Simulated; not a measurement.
## Te_S (+1) in a 54-atom cell of ZnS (F-43m)

Wanted: the geometry of Te_S at charge +1 in ZnS (F-43m), and the states that it brings. We take a cell of 54 host atoms with 1 S taken out and 1 Te put in.

Main program and level: unnamed code; plane-wave PAW DFT, r2SCAN; relaxation and single points of a defect supercell at fixed charge in a uniform background.

## (1) The starting structure

The cell holds 54 atoms: 27 Zn, 26 S and 1 Te. Cell: a = 11.435 Å, b = 11.435 Å, c = 11.435 Å, α = 60.0°, β = 60.0°, γ = 60.0°. It derives from ZnS (space group F-43m). Nearest the centre at fractional (0.250, 0.583, 0.583): Te10 at 0.00 Å, Zn35 at 2.33 Å, Zn17 at 2.33 Å, Zn29 at 2.33 Å, Zn33 at 2.33 Å, S16 at 3.81 Å, S12 at 3.81 Å, S52 at 3.81 Å. The cell carries charge +1.

The host's dielectric constants go in as inputs: 6.09 for the electrons alone, 9.21 with the ions, computed on the host (DFPT, PBEsol, on the r2SCAN cell), and a cell off the functional's own equilibrium shifts the ionic part.

The cell's shortest repeat is 11.4 Å.

The run is spin-polarised, with the moment locked to 1 μB.

## (2) Geometry, r2SCAN

Each atom starts 0.05 Å or so off its site in a random direction: a symmetric start keeps its symmetry, and would miss off-centre moves and Jahn–Teller distortions. Forces are taken at one point at (¼, ¼, ¼). The cell holds 1 electron fewer than the neutral one, with a uniform background that keeps it neutral on the whole. The electron count is odd, so at least one spin is unpaired; this run locks the moment at 1 μB.

qp1_M1.relax/input.yaml

```yaml
crystal:
  lattice:
    - [0.0, 8.08548368, 8.08548368]
    - [8.08548368, 0.0, 8.08548368]
    - [8.08548368, 8.08548368, 0.0]
  atoms:
    - { symbol: Zn, position: [0.0, 0.0, 0.0] }
    - { symbol: S, position: [0.25, 0.25, 0.25] }
    - { symbol: Zn, position: [0.0, 0.0, 0.33333333] }
    - { symbol: S, position: [0.25, 0.25, 0.58333333] }
    - { symbol: Zn, position: [0.0, 0.0, 0.66666667] }
    - { symbol: S, position: [0.25, 0.25, 0.91666667] }
    - { symbol: Zn, position: [0.0, 0.33333333, 0.0] }
    - { symbol: S, position: [0.25, 0.58333333, 0.25] }
    - { symbol: Zn, position: [0.0, 0.33333333, 0.33333333] }
    - { symbol: Te, position: [0.25, 0.58333333, 0.58333333] }
    - { symbol: Zn, position: [0.0, 0.33333333, 0.66666667] }
    - { symbol: S, position: [0.25, 0.58333333, 0.91666667] }
    - { symbol: Zn, position: [0.0, 0.66666667, 0.0] }
    - { symbol: S, position: [0.25, 0.91666667, 0.25] }
    - { symbol: Zn, position: [0.0, 0.66666667, 0.33333333] }
    - { symbol: S, position: [0.25, 0.91666667, 0.58333333] }
    - { symbol: Zn, position: [0.0, 0.66666667, 0.66666667] }
    - { symbol: S, position: [0.25, 0.91666667, 0.91666667] }
    - { symbol: Zn, position: [0.33333333, 0.0, 0.0] }
    - { symbol: S, position: [0.58333333, 0.25, 0.25] }
    - { symbol: Zn, position: [0.33333333, 0.0, 0.33333333] }
    - { symbol: S, position: [0.58333333, 0.25, 0.58333333] }
    - { symbol: Zn, position: [0.33333333, 0.0, 0.66666667] }
    - { symbol: S, position: [0.58333333, 0.25, 0.91666667] }
    - { symbol: Zn, position: [0.33333333, 0.33333333, 0.0] }
    - { symbol: S, position: [0.58333333, 0.58333333, 0.25] }
    - { symbol: Zn, position: [0.33333333, 0.33333333, 0.33333333] }
    - { symbol: S, position: [0.58333333, 0.58333333, 0.58333333] }
    - { symbol: Zn, position: [0.33333333, 0.33333333, 0.66666667] }
    - { symbol: S, position: [0.58333333, 0.58333333, 0.91666667] }
    - { symbol: Zn, position: [0.33333333, 0.66666667, 0.0] }
    - { symbol: S, position: [0.58333333, 0.91666667, 0.25] }
    - { symbol: Zn, position: [0.33333333, 0.66666667, 0.33333333] }
    - { symbol: S, position: [0.58333333, 0.91666667, 0.58333333] }
    - { symbol: Zn, position: [0.33333333, 0.66666667, 0.66666667] }
    - { symbol: S, position: [0.58333333, 0.91666667, 0.91666667] }
    - { symbol: Zn, position: [0.66666667, 0.0, 0.0] }
    - { symbol: S, position: [0.91666667, 0.25, 0.25] }
    - { symbol: Zn, position: [0.66666667, 0.0, 0.33333333] }
    - { symbol: S, position: [0.91666667, 0.25, 0.58333333] }
    - { symbol: Zn, position: [0.66666667, 0.0, 0.66666667] }
    - { symbol: S, position: [0.91666667, 0.25, 0.91666667] }
    - { symbol: Zn, position: [0.66666667, 0.33333333, 0.0] }
    - { symbol: S, position: [0.91666667, 0.58333333, 0.25] }
    - { symbol: Zn, position: [0.66666667, 0.33333333, 0.33333333] }
    - { symbol: S, position: [0.91666667, 0.58333333, 0.58333333] }
    - { symbol: Zn, position: [0.66666667, 0.33333333, 0.66666667] }
    - { symbol: S, position: [0.91666667, 0.58333333, 0.91666667] }
    - { symbol: Zn, position: [0.66666667, 0.66666667, 0.0] }
    - { symbol: S, position: [0.91666667, 0.91666667, 0.25] }
    - { symbol: Zn, position: [0.66666667, 0.66666667, 0.33333333] }
    - { symbol: S, position: [0.91666667, 0.91666667, 0.58333333] }
    - { symbol: Zn, position: [0.66666667, 0.66666667, 0.66666667] }
    - { symbol: S, position: [0.91666667, 0.91666667, 0.91666667] }
  host:
    repeats: [3, 3, 3]
    atoms:
      - { symbol: Zn, position: [0.0, 0.0, 0.0] }
      - { symbol: S, position: [0.75, 0.75, 0.75] }
total_charge: 1
basis:
  ecutwfc: 500
  xc_grid: 2
hamiltonian:
  xc: r2scan
  pseudopotentials: { kind: paw, paw: { folder: soft_1 } }
kpoints:
  mp_grid: { grid: [1, 1, 1], shift: [0.25, 0.25, 0.25] }
magnetization:
  spin_polarized: true
  initial_magnetization: 1
  spin_locking: { lock_magnetization: hard }
scf:
  occupations: { method: fixed }
  max_iter: 60
output:
  forces: true
  charged_corrections:
    epsilon: 6.09
    static_epsilon: 9.21
    defect_position: [0.25, 0.583333, 0.583333]
relax:
  f_tol: 0.02
  max_steps: 80
  random_displacement: { amplitude: 0.05, seed: 2910 }
checkpoint:
  write: "../qp1_M1.relax.run"
  compress: false
  write_wavefunctions: true
  write_every: 100000
```

The run is started by

```bash
> dft run input.yaml --threads 8 --pin off --max-ram 15073MiB --backend cpu --events-out ev --progress --plain --runs-dir out
```

Numbers of over 12 decimals in the logs are rounded to 6 here.

Log:

```text
[... repeated set-up lines and file paths are left out, and long positions are rounded to six places ...]
Warning: This run holds its total moment fixed (magnetization.spin_locking.lock_magnetization: hard) and mixes its density by anderson or broyden (scf.mixing.algorithm, typed or taken by auto). [...]
Engine: dft, aarch64-unknown-linux-gnu
Pseudopotentials: kind: paw
Pseudopotential: Zn, paw, valence charge 12, recommended cutoff 500 eV (meta_gga), soft_1/Zn.paw
Pseudopotential: S, paw, valence charge 6, recommended cutoff 500 eV (meta_gga), soft_1/S.paw
Pseudopotential: Te, paw, valence charge 16, recommended cutoff 500 eV (meta_gga), soft_1/Te.paw
Functional definition: r2SCAN
  parameter k0 = 0.174
  parameter k1 = 0.065
  parameter a1 = 4.9479
  exchange = r2scan_x(k0 = k0, k1 = k1, a1 = a1)
  correlation = r2scan_c
Crystal: 54 atoms, lattice volume = 1057.178 Å³
Basis set: ecut = 500 eV, 26813 PW (Γ), exchange–correlation on 180×180×180 points (8 copies of the dense FFT grid, shifted against one another)
Bands: 302, of which v1, the nominal top of the filled ones, is band 248 counted from 1 (247 counted from 0)
Symmetry: 1 space group operations
k-points: 1
Non-local potential: Zn, projectors of the file, l = 0: 2, l = 1: 2, l = 2: 3, l = 3: 1
Non-local potential: S, projectors of the file, l = 0: 2, l = 1: 2, l = 2: 1
Non-local potential: Te, projectors of the file, l = 0: 2, l = 1: 2, l = 2: 2, l = 3: 1
PAW form: soft (Blöchl's): semilocal exchange-correlation on the pseudo side does not see the compensation charge
PAW frozen core: Zn, regenerated for the run's functional (the file was generated under x = pbe(κ = 0.804, μ = 0.219515), c = pbe(β = 0.066725))
PAW frozen core: S, regenerated for the run's functional (the file was generated under x = pbe(κ = 0.804, μ = 0.219515), c = pbe(β = 0.066725))
PAW frozen core: Te, regenerated for the run's functional (the file was generated under x = pbe(κ = 0.804, μ = 0.219515), c = pbe(β = 0.066725))
PAW one-centre angular grid: Zn, 590 points (default); XC on 160 Gauss nodes
PAW one-centre angular grid: S, 302 points (default); XC on 160 Gauss nodes
PAW one-centre angular grid: Te, 590 points (default); XC on 160 Gauss nodes
Initial density: superposition of atomic densities (chi_scale 0.1, normalization cell, long waves kept (reshape's long-wave potential 0.14 eV rms))
Starting moments: Σ|m| = 1 μB on 54 of 54 sites
Initial wavefunctions: pseudopotential atomic-orbital guess
Functional: x = r2scan, c = r2scan; τ floored in thin density (d = 2e-4 eV/Å³)
SCF iter   1: F=—  HF=-120395.284902 eV  |F-HF|=—  |Δ(HF+E_count)|=         —  Δρ=3.07e-2 (↑2.93e-2 ↓3.07e-2)  dr2=2.07e1  dr2_τ=9.84e-2  dr2_m=1.65e-2  M=1.000 μB ∫|m|=1.025 μB  β_m=1.20  ethr=3.10e-3  ⟨swp⟩=6.0  Hψ=2224  notcnv=0  defer=98
preconditioner: auto → Resta (q_TF=auto, 2.404 Å⁻¹)  ε∞=5.3  [insulator: Δε(μ)=0.026 eV  Ē_g=12.067 eV  n_scr=258 (ndim 8)  ℏωp=25.2 eV  f_vac=0.000  ε∞_Penn≈5.3]
spin=Collinear: Resta preconditioning applied to the charge; magnetization (m = ρ↑ − ρ↓) channel mixes plain (no charge-response kernel on spin).
SCF iter   2: F=—  HF=-120392.677869 eV  |F-HF|=—  |Δ(HF+E_count)|=    2.61e0  Δρ=1.68e-2 (↑1.68e-2 ↓1.65e-2)  dr2=7.57e0  dr2_τ=1.34e-2  dr2_m=8.38e-4  M=1.000 μB ∫|m|=1.173 μB  β_m=1.20  ethr=3.10e-3  ⟨swp⟩=2.0  Hψ=962  notcnv=0  defer=100  κ⁻¹=1.0e0(r=1)
SCF iter   3: F=—  HF=-120392.381761 eV  |F-HF|=—  |Δ(HF+E_count)|=   2.96e-1  Δρ=5.95e-3 (↑5.89e-3 ↓5.95e-3)  dr2=1.42e0  dr2_τ=3.20e-3  dr2_m=1.36e-3  M=1.000 μB ∫|m|=1.221 μB  β_m=1.20  ethr=1.53e-3  ⟨swp⟩=2.5  Hψ=949  notcnv=0  defer=105  κ⁻¹=2.4e-2(r=2)
SCF iter   4: F=—  HF=-120392.354058 eV  |F-HF|=—  |Δ(HF+E_count)|=   2.77e-2  Δρ=2.10e-3 (↑1.71e-3 ↓2.10e-3)  dr2=1.29e-1  dr2_τ=8.73e-4  dr2_m=2.31e-3  M=1.000 μB ∫|m|=1.187 μB  β_m=1.20  ethr=2.86e-4  ⟨swp⟩=3.5  Hψ=1121  notcnv=0  defer=105  κ⁻¹=9.5e-3(r=3)
SCF iter   5: F=—  HF=-120392.409006 eV  |F-HF|=—  |Δ(HF+E_count)|=   5.49e-2  Δρ=1.75e-3 (↑1.75e-3 ↓1.70e-3)  dr2=6.81e-2  dr2_τ=2.67e-4  dr2_m=2.32e-5  M=1.000 μB ∫|m|=1.191 μB  β_m=1.20  ethr=2.60e-5  ⟨swp⟩=2.5  Hψ=945  notcnv=0  defer=105  κ⁻¹=1.0e-3(r=4)
SCF iter   6: F=—  HF=-120392.403368 eV  |F-HF|=—  |Δ(HF+E_count)|=   5.64e-3  Δρ=4.19e-4 (↑3.37e-4 ↓4.19e-4)  dr2=5.48e-3  dr2_τ=3.63e-5  dr2_m=1.06e-4  M=1.000 μB ∫|m|=1.196 μB  β_m=1.20  ethr=1.38e-5  ⟨swp⟩=2.5  Hψ=947  notcnv=0  defer=105  κ⁻¹=2.8e-4(r=5)
SCF iter   7: F=—  HF=-120392.403299 eV  |F-HF|=—  |Δ(HF+E_count)|=   6.90e-5  Δρ=2.43e-4 (↑2.40e-4 ↓2.43e-4)  dr2=1.73e-3  dr2_τ=1.04e-5  dr2_m=4.17e-6  M=1.000 μB ∫|m|=1.196 μB  β_m=1.20  ethr=1.11e-6  ⟨swp⟩=2.0  Hψ=1039  notcnv=0  defer=105  κ⁻¹=5.8e-5(r=6)
SCF iter   8: F=—  HF=-120392.405960 eV  |F-HF|=—  |Δ(HF+E_count)|=   2.66e-3  Δρ=1.52e-4 (↑1.52e-4 ↓1.41e-4)  dr2=4.88e-4  dr2_τ=2.15e-6  dr2_m=1.89e-6  M=1.000 μB ∫|m|=1.197 μB  β_m=1.20  ethr=3.50e-7  ⟨swp⟩=2.0  Hψ=972  notcnv=0  defer=105  κ⁻¹=1.6e-5(r=7)
SCF iter   9: F=—  HF=-120392.407012 eV  |F-HF|=—  |Δ(HF+E_count)|=   1.05e-3  Δρ=1.43e-4 (↑1.38e-4 ↓1.43e-4)  dr2=4.44e-4  dr2_τ=1.05e-6  dr2_m=1.80e-7  M=1.000 μB ∫|m|=1.198 μB  β_m=1.20  ethr=9.86e-8  ⟨swp⟩=2.0  Hψ=938  notcnv=0  defer=105  κ⁻¹=1.7e-6(r=8)
SCF iter  10: F=—  HF=-120392.406904 eV  |F-HF|=—  |Δ(HF+E_count)|=   1.08e-4  Δρ=5.17e-5 (↑5.15e-5 ↓5.17e-5)  dr2=8.00e-5  dr2_τ=1.95e-7  dr2_m=1.70e-7  M=1.000 μB ∫|m|=1.197 μB  β_m=1.20  ethr=8.97e-8  ⟨swp⟩=1.0  Hψ=509  notcnv=0  defer=105  κ⁻¹=1.5e-6(r=8)
SCF iter  11: F=—  HF=-120392.406820 eV  |F-HF|=—  |Δ(HF+E_count)|=   8.48e-5  Δρ=2.34e-5 (↑2.29e-5 ↓2.34e-5)  dr2=2.05e-5  dr2_τ=4.68e-8  dr2_m=2.85e-8  M=1.000 μB ∫|m|=1.197 μB  β_m=1.20  ethr=1.62e-8  ⟨swp⟩=2.0  Hψ=785  notcnv=0  defer=105  κ⁻¹=1.0e-6(r=8)
SCF iter  12: F=-120392.406813 eV  HF=-120392.406810 eV  |F-HF|=2.88e-6  |Δ(HF+E_count)|=   9.77e-6  Δρ=8.35e-6 (↑8.35e-6 ↓8.29e-6)  dr2=1.32e-6  dr2_τ=1.16e-8  dr2_m=4.33e-8  M=1.000 μB ∫|m|=1.197 μB  ethr=2.02e-9  ⟨swp⟩=5.0  Hψ=2057  notcnv=0
SCF 1 converged in 12 iterations: F = -120392.406813 eV  dr2 = 1.32e-6
  greatest PAW one-centre occupation: 0.997 electrons in one spin orbital (limit 2), on the Te atom at site 9 (counted from 0), in its partial waves of l = 2
relax step   1: F+E_penalty+E_count = -120392.40681267 eV  Δ(F+E_penalty+E_count) = +0.000e0 eV  max|allowed force component| = 2.076e0 eV/Å  Δτ_max = 0.0000 Å  (12 SCF iters, dr2 threshold 1.00e-5 eV, accepted)
[... the SCF cycles and remarks between the steps are left out from here to the last step ...]
[...]
SCF iter   7: F=—  HF=-120394.074434 eV  |F-HF|=—  |Δ(HF+E_count)|=   1.71e-7  Δρ=5.84e-6 (↑5.67e-6 ↓5.84e-6)  dr2=2.10e-6  dr2_τ=5.29e-9  dr2_m=3.63e-8  M=1.000 μB ∫|m|=1.194 μB  β_m=1.20  ethr=1.29e-9  ⟨swp⟩=2.5  Hψ=1217  notcnv=0  defer=99  κ⁻¹=9.3e-5(r=6)
SCF iter   8: F=—  HF=-120394.074434 eV  |F-HF|=—  |Δ(HF+E_count)|=   3.82e-7  Δρ=9.68e-6 (↑2.79e-6 ↓9.68e-6)  dr2=1.80e-6  dr2_τ=1.17e-8  dr2_m=2.41e-7  M=1.000 μB ∫|m|=1.194 μB  β_m=1.20  ethr=4.24e-10  ⟨swp⟩=2.5  Hψ=1217  notcnv=0  defer=99  κ⁻¹=9.2e-5(r=7)
SCF iter   9: F=—  HF=-120394.074434 eV  |F-HF|=—  |Δ(HF+E_count)|=   4.92e-7  Δρ=5.06e-6 (↑1.53e-6 ↓5.06e-6)  dr2=5.24e-7  dr2_τ=3.35e-9  dr2_m=6.18e-8  M=1.000 μB ∫|m|=1.194 μB  β_m=1.20  ethr=3.64e-10  ⟨swp⟩=3.0  Hψ=1218  notcnv=0  defer=99  κ⁻¹=9.1e-5(r=8)
SCF iter  10: F=—  HF=-120394.074435 eV  |F-HF|=—  |Δ(HF+E_count)|=   1.36e-7  Δρ=2.32e-6 (↑1.09e-6 ↓2.32e-6)  dr2=1.92e-7  dr2_τ=7.04e-10  dr2_m=8.69e-9  M=1.000 μB ∫|m|=1.194 μB  β_m=1.20  ethr=1.06e-10  ⟨swp⟩=3.0  Hψ=1218  notcnv=0  defer=99  κ⁻¹=8.4e-5(r=8)
SCF iter  11: F=—  HF=-120394.074435 eV  |F-HF|=—  |Δ(HF+E_count)|=   3.99e-8  Δρ=7.21e-7 (↑7.21e-7 ↓6.84e-7)  dr2=2.49e-8  dr2_τ=1.10e-10  dr2_m=6.75e-10  M=1.000 μB ∫|m|=1.194 μB  β_m=1.20  ethr=2.02e-11  ⟨swp⟩=4.5  Hψ=2088  notcnv=0  κ⁻¹=4.3e-5(r=8)
SCF iter  12: F=-120394.074435 eV  HF=-120394.074435 eV  |F-HF|=7.57e-9  |Δ(HF+E_count)|=   1.99e-8  Δρ=4.09e-7 (↑3.61e-7 ↓4.09e-7)  dr2=6.84e-9  dr2_τ=2.33e-11  dr2_m=2.12e-10  M=1.000 μB ∫|m|=1.194 μB  ethr=5.04e-12  ⟨swp⟩=3.5  Hψ=1541  notcnv=0
SCF 6 converged in 12 iterations: F = -120394.074435 eV  dr2 = 6.84e-9
relax step   6: F+E_penalty+E_count = -120394.07443464 eV  Δ(F+E_penalty+E_count) = -6.659e-4 eV  max|allowed force component| = 7.043e-3 eV/Å  Δτ_max = 0.0055 Å  (12 SCF iters, accepted)
NSCF: frozen V_eff on 1 k-points
the band table was solved once a step of the walk had ended and its energy, with any forces and stress, was formed, with the checks that follow a solve (2676 applications of the Hamiltonian). They found nothing against the state; [...]
iter 1 solved again at ethr=1.38e-12 eV; its pass at ethr=3.10e-3 eV (dr2=6.85e-9 eV) is discarded
SCF iter   1: F=—  HF=-120394.074435 eV  |F-HF|=—  |Δ(HF+E_count)|=         —  Δρ=4.10e-7 (↑3.62e-7 ↓4.10e-7)  dr2=6.87e-9  dr2_τ=2.33e-11  dr2_m=2.14e-10  M=1.000 μB ∫|m|=1.194 μB  β_m=1.20  ethr=1.38e-12  ⟨swp⟩=2.0  Hψ=2164  notcnv=0
SCF iter   2: F=-120394.074435 eV  HF=-120394.074435 eV  |F-HF|=8.59e-10  |Δ(HF+E_count)|=   5.22e-9  Δρ=3.01e-7 (↑2.73e-7 ↓3.01e-7)  dr2=4.75e-9  dr2_τ=9.85e-12  dr2_m=2.99e-11  M=1.000 μB ∫|m|=1.194 μB  ethr=1.38e-12  ⟨swp⟩=3.0  Hψ=1109  notcnv=0
SCF 7 converged in 2 iterations: F = -120394.074435 eV  dr2 = 4.75e-9
NSCF: frozen V_eff on 1 k-points
the band table was solved once a step of the walk had ended and its energy, with any forces and stress, was formed, with the checks that follow a solve (1870 applications of the Hamiltonian). They found nothing against the state; [...]
SCF converged after 2 iterations
Stability not checked: this state was not tested for a lower state beside it, because the mixer in use, unlike msr1, does not test its closes by its own steps (another_mixer; see scf.mixing.algorithm and scf.lower_state_search)
Magnetization: 1.0000 μB (248.0000 up, 247.0000 down)
Absolute magnetization: 1.1958 μB (∫|ρ↑−ρ↓|, with the PAW one-centre terms)
Spin contamination: 0.0020 ħ² per cell (⟨S²⟩ above its minimum at these occupations)
Per-site moments (μB) at R_I (Å): [(0.000977231, 0.958121), (0.012013, 0.957761), (0.00253264, 0.953867), [... 51 left out ...]
Free energy (F): -120394.074435 eV
Harris-Foulkes:  -120394.074435 eV  (|F-HF|=8.59e-10)
Internal energy: -120394.074435 eV  (E = F + TS)
E sigma→0 (E₀):  -120394.074435 eV
Fermi energy:    5.913052 (↑ 5.875735, ↓ 5.913052) eV
--- Per-component energies (eV) ---
  E_band       = -250.854783
  E_kinetic    = 6871.091751
  E_local      = -62709.295393  (includes V_loc(G=0)·N_el)
  E_nonlocal   = 23265.618983
  E_hartree    = 24195.596549
  E_xc         = -4180.712885
  E_vxc        = -3804.889962  (∫ρ·V_xc dr)
  E_paw        = -72477.959446  (= ΣΔE_a)
  E_vpaw       = -12450.247673  (= ΣTr[D̂ρ^β])
  E_aug_tail   = 0.001903  (compensation charges beyond the density's cutoff)
  E_vtau       = 185.671974  (kinetic-family band-sum trace: ∫τ·v_τ [+ j·A + Jᵃ·Aᵃ] dr)
  E_ewald      = -35350.916181
  E_core_change = -7.499716  (= ΣΔE_core)
  E_smearing   = -0.000000  (= −TS)
  E_closure    = 0.000000  (closes the sum)
  E_deformation_potential = 12.128948  (in the stress; not in F)
  Σ components = -120394.074435   (vs F -120394.074435, Δ=0.00e0)
--- Forces (eV/Å), atoms counted from 1 ---
  atom   1  Zn     0.00132219    -0.00312048    -0.00001495
  atom   2  S      0.00091503     0.00132217    -0.00143256
  [... 7 atoms left out ...]
  atom  10  Te     0.00237827    -0.00071330     0.00131198
  [... 1 atom left out ...]
  atom  12  S     -0.00069577    -0.00082963    -0.00355696
  [... 3 atoms left out ...]
  atom  16  S     -0.00073452     0.00177463    -0.00135197
  atom  17  Zn    -0.00516326     0.00684732     0.00153026
  [... 10 atoms left out ...]
  atom  28  S     -0.00081622     0.00114541    -0.00032201
  atom  29  Zn     0.00166883    -0.00106470     0.00010851
  [... 3 atoms left out ...]
  atom  33  Zn     0.00390115     0.00031737    -0.00335332
  [... 1 atom left out ...]
  atom  35  Zn     0.00039298    -0.00424874     0.00286788
  [... 12 atoms left out ...]
  atom  48  S      0.00176107    -0.00017602     0.00010079
  [... 3 atoms left out ...]
  atom  52  S      0.00271986    -0.00232877     0.00192467
  [... 2 atoms left out ...]
  max |Σ_I F_I| component: 1.10e-3 eV/Å
--- Charged-cell corrections in eV (Makov–Payne, q = +1.000 e, ε = 9.210) ---
  F (periodic)     = -120394.074435  (uncorrected; the corrections below are reported, never added to it)
  E_corr1          = +0.221642  (monopole, q²α_M/2εL)
  F Makov-Payne    = -120393.852792  (F + E_corr1; no measured alignment; for a localised charge, not one spread in a band: unchecked)
  no potential alignment in this run, which stands beside a crystal: run the host's input off dft write-host-input, and read the two finished runs by dft place-levels (neither reads a slab, a wire or a sheet, whose cell leaves a vacuum)
--- Band table (eV) ---
  k-point 0 ↑: bands = ["-30.6051", "-30.5698", "-30.5536", "-30.4585", [... 294 left out ...] "12.9762", "13.0957", "13.1052", "13.1283"]
  k-point 0 ↓: bands = ["-30.5435", "-30.5215", "-30.5054", "-30.4502", [... 294 left out ...] "12.9901", "13.1045", "13.1143", "13.1383"]
--- Relaxed structure (6 steps of the walk, 6 accepted, 0 SCFs on fresh bases) ---
  F+E_penalty+E_count = -120394.07443464 eV   max|allowed force component| = 7.043e-3 eV/Å
  atoms:
    - { symbol: Zn, position: [-0.001110, 0.000682, 0.000429] }
    - { symbol: S, position: [0.250245, 0.249988, 0.249642] }
    [... 7 atoms left out ...]
    - { symbol: Te, position: [0.249629, 0.583897, 0.583798] }
    [... 1 atom left out ...]
    - { symbol: S, position: [0.249256, 0.583744, 0.920797] }
    [... 3 atoms left out ...]
    - { symbol: S, position: [0.249242, 0.921100, 0.583546] }
    - { symbol: Zn, position: [-0.024036, 0.675224, 0.672945] }
    [... 10 atoms left out ...]
    - { symbol: S, position: [0.587703, 0.583374, 0.583073] }
    - { symbol: Zn, position: [0.345134, 0.306058, 0.671173] }
    [... 3 atoms left out ...]
    - { symbol: Zn, position: [0.344788, 0.672792, 0.304280] }
    [... 1 atom left out ...]
    - { symbol: Zn, position: [0.341742, 0.674490, 0.674111] }
    [... 12 atoms left out ...]
    - { symbol: S, position: [0.913747, 0.584066, 0.920557] }
    [... 3 atoms left out ...]
    - { symbol: S, position: [0.913127, 0.921833, 0.583590] }
    [... 2 atoms left out ...]
```

Elapsed: 5.8 min, on 8 threads of Arm Neoverse V1, shared host; peak memory 5.1 GiB.

Relaxation path:

```
step  energy less that of the first step (eV)  largest force component (eV/Å)
   1                                   0.0000                          2.0756
   2                                  -1.4204                          0.5027
   3                                  -1.6467                          0.2031
   4                                  -1.6623                          0.1034
   5                                  -1.6670                          0.0331
   6                                  -1.6676                          0.0070
```

The atoms that moved most (Å, from the sites as typed, ahead of the random displacement, the mean shift of all atoms taken out):

```
atom      dx      dy      dz  length
Zn33  -0.188  -0.143   0.138   0.274
Zn29  -0.187   0.132  -0.129   0.262
Zn17   0.117  -0.144  -0.129   0.226
Zn35   0.121   0.128   0.127   0.217
 S22  -0.032   0.040   0.021   0.056
 S26  -0.029   0.023   0.035   0.051
 S52   0.041  -0.027   0.009   0.050
 S46  -0.006  -0.032  -0.033   0.046
```

The largest force component ends at 0.0070 eV/Å, within the tolerance of 0.02 eV/Å. The energy fell by 1.67 eV, counted from the randomly displaced start.

Neighbours of Te10 at the end:

```
atom  distance (Å)
Zn35         2.549
Zn17         2.555
Zn29         2.595
Zn33         2.610
  S6         3.821
 S14         3.826
 S48         3.846
 S12         3.850
 S16         3.852
 S52         3.856
 S46         3.856
  S4         3.858
  S8         3.859
 S28         3.859
 S26         3.862
 S22         3.866
```

[end of part 1 of 2]

[Logs are printed without paths, hosts, clocks, repeated set-up lines and the standing remarks that a program may print on its own settings, such as how far it seeks lower states.]

[Hosts, paths, dates, database ids (printed as entryN), source tags and the programs' standing remarks are cut or masked in the printed files.]

[A defect's name tells the site on which it was built; relaxed atoms can leave that site.]

[For some hosts the program warned that the k-mesh of the response run may be too coarse for force constants and the static dielectric constant; such warnings are not shown here.]
